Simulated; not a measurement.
# Preparing MnGa2S4 (I-4) as a host crystal

Aim: the runs on the perfect crystal MnGa2S4 (I-4) that a defect calculation needs first.

Main program and level: unnamed code; plane-wave PAW DFPT, PBEsol+U; dielectric tensors, Born charges and zone-centre modes of the host; PAW set soft_1, in the first sound run; inputs show where later runs differ.

## 1. Starting point

The structure is tetragonal, space group I-4 (No. 82). Conventional cell: a = 5.447 Å, b = 5.447 Å, c = 10.201 Å, α = 90.00°, β = 90.00°, γ = 90.00°. Mn has 4 S at 2.44 Å nearest. Nearest to Ga lie 4 S at 2.29 Å. Nearest to Ga lie 4 S at 2.28 Å. Nearest to S lie 2 Ga at 2.28 to 2.29 Å and 1 Mn at 2.44 Å. Farther neighbours and most contacts between anions are not listed.

## 2. Dielectric tensors of the host

The response to a uniform electric field gives the electronic dielectric tensor.

The input, eps/input.yaml:

```yaml
crystal:
  lattice:
    - [-2.7234751218, 2.7234751218, 5.1006299046]
    - [2.7234751218, -2.7234751218, 5.1006299046]
    - [2.7234751218, 2.7234751218, -5.1006299046]
  atoms:
    - { symbol: Mn, position: [0.25, 0.75, 0.5], spin: 5.0 }
    - { symbol: Ga, position: [0.75, 0.25, 0.5] }
    - { symbol: Ga, position: [0.5, 0.5, 0.0] }
    - { symbol: S, position: [0.3747461618, 0.881705084, 0.0246617582] }
    - { symbol: S, position: [0.118294916, 0.1429566743, 0.4930410779] }
    - { symbol: S, position: [0.6499155964, 0.6252538382, 0.5069589221] }
    - { symbol: S, position: [0.8570433257, 0.3500844036, 0.9753382418] }
magnetization:
  spin_polarized: true
  initial_magnetization: 5
  spin_locking: { lock_magnetization: hard }
basis:
  ecutwfc: 420
hamiltonian:
  xc: pbesol
  hubbard:
    sites: [{ species: Mn, l: d, u_eff: 4.0 }]
    projectors: ortho-atomic
  pseudopotentials: { kind: paw, paw: { folder: soft_1 }, xc_functional: pbe }
kpoints:
  mp_grid: { grid: [6, 6, 6] }
scf:
  occupations: { method: fixed }
  max_iter: 100
phonons:
  method: dfpt
  dielectric: true
  rigid_motions: translations
```

The run is started by

```console
$ dft run input.yaml --threads 4 --pin off --max-ram 9420MiB --backend cpu --events-out ev --progress --plain --runs-dir out
```

Numbers of over 12 decimals in the logs are rounded to 6 here.

Log:

```text
[... repeated set-up lines and file paths are left out, and long positions are rounded to six places ...]
Engine: dft, aarch64-unknown-linux-gnu
Pseudopotentials: kind: paw
Pseudopotential: Mn, paw, valence charge 15, recommended cutoff 420 eV (normal), soft_1/Mn.paw
Pseudopotential: Ga, paw, valence charge 13, recommended cutoff 420 eV (normal), soft_1/Ga.paw
Pseudopotential: S, paw, valence charge 6, recommended cutoff 420 eV (normal), soft_1/S.paw
Functional definition: PBEsol
  exchange = pbesol_x
  correlation = pbesol_c
Crystal: 7 atoms, lattice volume = 151.332 Å³
Basis set: ecut = 420 eV, 2945 PW (Γ), exchange–correlation on 90×90×90 points (8 copies of the dense FFT grid, shifted against one another)
Bands: 42, of which v1, the nominal top of the filled ones, is band 33 counted from 1 (32 counted from 0)
Symmetry: 4 space group operations
Space group: I-4 (ITA 82), of the structure as read, at distance tolerance 5.3e-5 Å
Magnetic group: BNS 82.39 (UNI 699), of the structure as read, at distance tolerance 5.3e-5 Å
k-points: 36 of 216 (time reversal used)
Non-local potential: Mn, projectors of the file, l = 0: 3, l = 1: 2, l = 2: 3, l = 3: 1
Non-local potential: Ga, projectors of the file, l = 0: 2, l = 1: 2, l = 2: 3, l = 3: 1
Non-local potential: S, projectors of the file, l = 0: 2, l = 1: 2, l = 2: 1
PAW form: soft (Blöchl's): semilocal exchange-correlation on the pseudo side does not see the compensation charge
PAW frozen core: Mn, regenerated for the run's functional, and the local potential with it (the file was generated under x = pbe(κ = 0.804, μ = 0.219515), c = pbe(β = 0.066725))
PAW frozen core: Ga, regenerated for the run's functional, and the local potential with it (the file was generated under x = pbe(κ = 0.804, μ = 0.219515), c = pbe(β = 0.066725))
PAW frozen core: S, regenerated for the run's functional, and the local potential with it (the file was generated under x = pbe(κ = 0.804, μ = 0.219515), c = pbe(β = 0.066725))
PAW one-centre angular grid: Mn, 590 points (default); XC on 64 Gauss nodes
PAW one-centre angular grid: Ga, 590 points (default); XC on 64 Gauss nodes
PAW one-centre angular grid: S, 110 points (default); XC on 64 Gauss nodes
Initial density: superposition of atomic densities (chi_scale 0.1, normalization cell, long waves kept (reshape's long-wave potential 0.01 eV rms))
Starting moments: Σ|m| = 5 μB on 1 of 7 sites
Initial wavefunctions: pseudopotential atomic-orbital guess
Functional: x = pbesol(κ = 0.804, μ = 0.123457), c = pbesol(β = 0.046)
SCF 1 converged in 11 iterations: F = -14898.357554 eV  dr2 = 3.19e-8
  greatest PAW one-centre occupation: 1.000 electrons in one spin orbital (limit 2), on the Mn atom at site 0 (counted from 0), in its partial waves of l = 1
a single point of the input's cell can leave the moments in the input for a lower state (scf.lower_state_search): this run first made a single point of its cell. [...]
k-points: 112 of 216 (irreducible under 1 space group operation, time reversal used)
Initial density: read from a saved state, or passed on in memory by an earlier SCF of this step, an earlier step, the calling program or the single point that the run made first
Starting moments: Σ|m| = 5 μB on 1 of 7 sites; this step starts from the density that it was given
iter 1 solved again at ethr=1.23e-6 eV; its pass at ethr=3.10e-3 eV (dr2=8.01e-4 eV) is discarded
SCF iter   1: F=—  HF=-14898.357485 eV  |F-HF|=—  |Δ(HF+E_count)|=         —  Δρ=3.10e-6 (↑3.10e-6 ↓2.67e-6)  dr2=5.44e-8  dr2_m=9.08e-10  M=5.000 μB ∫|m|=5.083 μB  β_m=0.30  ethr=1.23e-6  ⟨swp⟩=3.1  Hψ=59939  notcnv=0  defer=1118
eigensolver tolerance schedule: the retry pair's looser diagonalisation over-reported the residual by 14736.04 of it (diagonalisation noise at an unbounded share of the residual, at the tolerance the schedule requests for it); [...]
preconditioner: auto → Resta (q_TF=auto, 2.370 Å⁻¹)  ε∞=4.2  [insulator: Δε(μ)=2.261 eV  Ē_g=12.689 eV  n_scr=34 (ndim 8)  ℏωp=22.8 eV  f_vac=0.012  ε∞_Penn≈4.2]
spin=Collinear: Resta preconditioning applied to the charge; magnetization (m = ρ↑ − ρ↓) channel mixes plain (no charge-response kernel on spin).
SCF iter   2: F=—  HF=-14898.357554 eV  |F-HF|=—  |Δ(HF+E_count)|=   6.96e-5  Δρ=1.58e-6 (↑1.58e-6 ↓9.54e-7)  dr2=1.20e-8  dr2_m=3.29e-10  M=5.000 μB ∫|m|=5.083 μB  β_m=0.32  ethr=8.36e-11  ⟨swp⟩=4.0  Hψ=23219  notcnv=0  defer=1067
SCF iter   3: F=—  HF=-14898.357554 eV  |F-HF|=—  |Δ(HF+E_count)|=   3.38e-9  Δρ=7.13e-7 (↑7.13e-7 ↓4.64e-7)  dr2=3.40e-9  dr2_m=6.60e-11  M=5.000 μB ∫|m|=5.083 μB  β_m=0.42  ethr=1.84e-11  ⟨swp⟩=2.8  Hψ=17049  notcnv=0  defer=1067
SCF iter   4: F=—  HF=-14898.357554 eV  |F-HF|=—  |Δ(HF+E_count)|=  8.86e-10  Δρ=3.13e-7 (↑3.13e-7 ↓1.81e-7)  dr2=5.30e-10  dr2_m=1.63e-11  M=5.000 μB ∫|m|=5.083 μB  β_m=0.48  ethr=5.23e-12  ⟨swp⟩=2.6  Hψ=13682  notcnv=0  defer=1067
SCF iter   5: F=-14898.357554 eV  HF=-14898.357554 eV  |F-HF|=2.00e-11  |Δ(HF+E_count)|=  1.42e-10  Δρ=1.21e-7 (↑1.21e-7 ↓7.23e-8)  dr2=5.30e-11  dr2_m=2.91e-12  M=5.000 μB ∫|m|=5.083 μB  ethr=1.00e-12  ⟨swp⟩=14.9  Hψ=66736  notcnv=0
SCF 2 converged in 5 iterations: F = -14898.357554 eV  dr2 = 5.30e-11
NSCF: frozen V_eff on 4 k-points
NSCF: frozen V_eff on 4 k-points
[...]
DFPT response loops at q = (0, 0, 0) (fractional): preconditioner auto → Resta (q_TF=auto, 2.370 Å⁻¹)  ε∞=5.2 (no band partly filled); β = 1.00, the filter's whole step (`scf.mixing.beta` (0.30) is not read by the response loops at its default; [...]
DFPT response loops at Γ: preconditioner auto → Resta (q_TF=auto, 2.370 Å⁻¹)  ε∞=5.2 (no band partly filled); β = 1.00, the filter's whole step (`scf.mixing.beta` (0.30) is not read by the response loops at its default; [...]
── the response to a field inside a basis, on 6×6×6 k-points: an SCF that follows is theirs, and a resumed run solves both again ──
Bands: 36, of which v1, the nominal top of the filled ones, is band 33 counted from 1 (32 counted from 0)
k-points: 35 of 216 (time reversal used)
Initial density: handed on by an earlier stage of this run
Initial wavefunctions: pseudopotential atomic-orbital guess (no wavefunctions were taken with the density)
Eigensolver: Dense (70 Hₖ)
SCF iter   1: F=—  HF=-14898.295859 eV  |F-HF|=—  |Δ(HF+E_count)|=         —  Δρ=1.37e-4 (↑1.37e-4 ↓1.09e-4)  dr2=2.41e-5  dr2_m=3.69e-6  M=5.000 μB ∫|m|=5.083 μB  β_m=0.30  ethr=1.00e-1
SCF iter   2: F=—  HF=-14898.295872 eV  |F-HF|=—  |Δ(HF+E_count)|=   1.32e-5  Δρ=1.01e-4 (↑1.01e-4 ↓7.81e-5)  dr2=1.38e-5  dr2_m=1.98e-6  M=5.000 μB ∫|m|=5.083 μB  β_m=0.65  ethr=3.70e-8
SCF iter   3: F=—  HF=-14898.295886 eV  |F-HF|=—  |Δ(HF+E_count)|=   1.40e-5  Δρ=2.39e-5 (↑2.39e-5 ↓1.22e-5)  dr2=1.37e-6  dr2_m=7.26e-8  M=5.000 μB ∫|m|=5.083 μB  β_m=0.55  ethr=2.12e-8
SCF iter   4: F=-14898.295886 eV  HF=-14898.295886 eV  |F-HF|=6.23e-8  |Δ(HF+E_count)|=   4.30e-7  Δρ=4.03e-6 (↑4.03e-6 ↓3.71e-6)  dr2=9.59e-8  dr2_m=2.67e-9  M=5.000 μB ∫|m|=5.083 μB  ethr=2.11e-9
SCF 1 converged in 4 iterations: F = -14898.295886 eV  dr2 = 9.59e-8
DFPT response loops at Γ: preconditioner auto → Resta (q_TF=auto, 2.370 Å⁻¹)  ε∞=5.0 (no band partly filled); β = 1.00, the filter's whole step (`scf.mixing.beta` (0.30) is not read by the response loops at its default; [...]
SCF converged after 5 iterations
Magnetization: 5.0000 μB (35.0000 up, 30.0000 down)
Absolute magnetization: 5.0817 μB (∫|ρ↑−ρ↓|, with the PAW one-centre terms)
Spin contamination: 0.0180 ħ² per cell (⟨S²⟩ above its minimum at these occupations)
Per-site moments (μB) at R_I (Å): [(4.310809, 1.006685), (0.013080, 0.942821), (0.012049, 0.942398), [... 4 left out ...]
Free energy (F): -14898.357554 eV
Harris-Foulkes:  -14898.357554 eV  (|F-HF|=2.00e-11)
Internal energy: -14898.357554 eV  (E = F + TS)
E sigma→0 (E₀):  -14898.357554 eV
Fermi energy:    5.461329 (↑ 5.461329, ↓ 4.911763) eV
--- Per-component energies (eV) ---
  E_band       = -554.215488
  E_kinetic    = 956.166150
  E_local      = -7054.332278  (includes V_loc(G=0)·N_el)
  E_nonlocal   = 424.183585
  E_hartree    = 3459.557138
  E_xc         = -581.568198
  E_vxc        = -575.673032  (∫ρ·V_xc dr)
  E_hubbard    = 0.626218  (on-site DFT+U / exact-exchange correction)
  E_vhub       = -9.259341  (the Hubbard potential's part of the band-sum identity)
  E_paw        = -7579.321492  (= ΣΔE_a)
  E_vpaw       = -1214.414582  (= ΣTr[D̂ρ^β])
  E_aug_tail   = -0.000315  (compensation charges beyond the density's cutoff)
  E_ewald      = -4525.811768
  E_core_change = 2.143406  (= ΣΔE_core)
  E_smearing   = -0.000000  (= −TS)
  E_closure    = -0.000000  (closes the sum)
  Σ components = -14898.357554   (vs F -14898.357554, Δ=0.00e0)
--- Band table (eV; the first three rows and the last of 224) ---
  k-point 0 ↑: bands = ["-75.5493", "-44.4492", "-44.3975", "-44.3975", [... 34 left out ...] "11.0268", "11.0268", "11.3725", "11.7033"]
  k-point 1 ↑: bands = ["-75.5493", "-44.4492", "-44.3975", "-44.3975", [... 34 left out ...] "10.6162", "10.9863", "11.3832", "11.4676"]
  [... further k-points left out ...]
Occupation matrices written to <dir>
--- Phonons (Γ-DFPT): 9 representative perturbations + reference (Σ response iterations 54) ---
  k mesh reduced under 1 symmetry operation, with k and −k counted as one. Each operation leaves every solved perturbation unchanged. A smaller set is not considered because the run has a Hubbard term
  ASR residual: 1.918e-4 → 0.000e0 eV/Å²; symmetrization residual: 4.531e-6 eV/Å²
  ASR residual per site (eV/Å²): 1.92e-4 1.49e-4 9.98e-5 2.13e-5 2.13e-5 2.13e-5 2.13e-5
  Γ frequencies (cm⁻¹): 0.00 0.00 0.00 100.27 100.27 108.93 132.23 132.23 156.96 209.54 260.76 260.76 271.68 298.07 321.07 321.07 323.04 342.45 349.48 349.48 356.17
  ε∞ (high-frequency dielectric tensor):
        5.856465    -0.000000    -0.000000
       -0.000000     5.856465     0.000000
       -0.000000     0.000000     5.970459
  ε⁰ (static dielectric tensor: ions relaxed, cell fixed):
        8.613833    -0.000000    -0.000000
       -0.000000     8.613833     0.000000
       -0.000000     0.000000     9.252997
  ε⁰ − ε∞ (ionic part):
        2.757368    -0.000000    -0.000000
       -0.000000     2.757368     0.000000
       -0.000000     0.000000     3.282538
  softest optical mode at Γ: 100.27 cm⁻¹; the repairs (sum rule, projections) moved no ω² at Γ by more than (1.33 cm⁻¹)²
  Born effective charges Z* (e; rows j = field, columns β = displacement):
    site 0:
         2.12312   -0.30047    0.00000
         0.30047    2.12312    0.00000
         0.00000   -0.00000    1.67371
    site 1:
         2.62888    0.54854    0.00000
        -0.54854    2.62888   -0.00000
         0.00000    0.00000    2.63525
    site 2:
         2.41909   -0.30196    0.00000
         0.30196    2.41909    0.00000
         0.00000   -0.00000    2.93114
    site 3:
        -1.93389   -0.34035   -0.49163
        -0.36730   -1.65166    0.37176
        -0.50413    0.30626   -1.81002
    site 4:
        -1.65166    0.36730   -0.37176
         0.34035   -1.93389   -0.49163
        -0.30626   -0.50413   -1.81002
    site 5:
        -1.65166    0.36730    0.37176
         0.34035   -1.93389    0.49163
         0.30626    0.50413   -1.81002
    site 6:
        -1.93389   -0.34035    0.49163
        -0.36730   -1.65166   -0.37176
         0.50413   -0.30626   -1.81002
  Z* charge neutrality: 8.507e-3 e pre-enforcement
  solved inside a basis spanned on kpoints, on 6×6×6 k-points, its susceptibility summed on 10×10×12: ε∞ is read to err by 1.9e-2, Z* by 1.8e-2 e (field_mesh: kpoints solves on kpoints); Z* is corrected for what the basis lacks
  optical modes at Γ without the LO–TO term, one row a degenerate level:
      ω (cm⁻¹)  modes    IR ((D/Å)²/amu)
        100.27      2             0.4549
        108.93      1             0.0384
        132.23      2             0.3076
        156.96      1             1.8547
        209.54      1             0.0000
        260.76      2             3.7721
        271.68      1             3.8348
        298.07      1             0.0000
        321.07      2            26.3735
        323.04      1             9.1466
[...]
optical modes at Γ + LO–TO along q̂ = [1.0000, 0.0000, 0.0000]:
      ω (cm⁻¹)  modes    IR ((D/Å)²/amu)
[...]
optical modes at Γ + LO–TO along q̂ = [0.0000, 1.0000, 0.0000]:
      ω (cm⁻¹)  modes    IR ((D/Å)²/amu)
[...]
optical modes at Γ + LO–TO along q̂ = [0.0000, 0.0000, 1.0000]:
      ω (cm⁻¹)  modes    IR ((D/Å)²/amu)
[...]
109.16      1             0.0124
        132.23      2             0.3076
        165.91      1             0.7945
        209.54      1             0.0000
        260.76      2             3.7721
        280.53      1             1.0214
        298.07      1             0.0000
        321.07      2            26.3735
        342.45      1             0.0000
        346.24      1             2.2879
        349.48      2             2.0923
        378.21      1            12.6329
```

Wall time 10 min (4 threads of Arm Neoverse V2, shared host); peak memory 5 GiB.

Numbers from this step:

| Property | Result |
| --- | --- |
| total moment | 5.000 μB |
| integral of the absolute spin density | 5.082 μB |
| site moments | 4.311, 0.01308, 0.01205, 0.01123, 0.01123, 0.01123, 0.01123 μB |
| spin contamination | 0.01801 |

Electronic dielectric tensor:

```
5.86 0.00 0.00
0.00 5.86 0.00
0.00 0.00 5.97
```

Static dielectric tensor:

```
8.61 0.00 0.00
0.00 8.61 0.00
0.00 0.00 9.25
```

Site moment by atom:

```
atom  site moment (μB)
 Mn1              4.31
 Ga2              0.01
 Ga3              0.01
  S4              0.01
  S5              0.01
  S6              0.01
  S7              0.01
```

The principal values of the electronic dielectric tensor are 5.86, 5.86 and 5.97. The principal values of the static dielectric tensor are 8.61, 8.61 and 9.25.

[end of part 1 of 4]

[Logs are printed without paths, hosts, clocks, repeated set-up lines and the standing remarks that a program may print on its own settings, such as how far it seeks lower states.]

[Hosts, paths, dates, database ids (printed as entryN), source tags and the programs' standing remarks are cut or masked in the printed files.]

[Runs of the host that timed out are not shown.]

[For some hosts the program warned that the k-mesh of the response run may be too coarse for force constants and the static dielectric constant; such warnings are not always shown.]
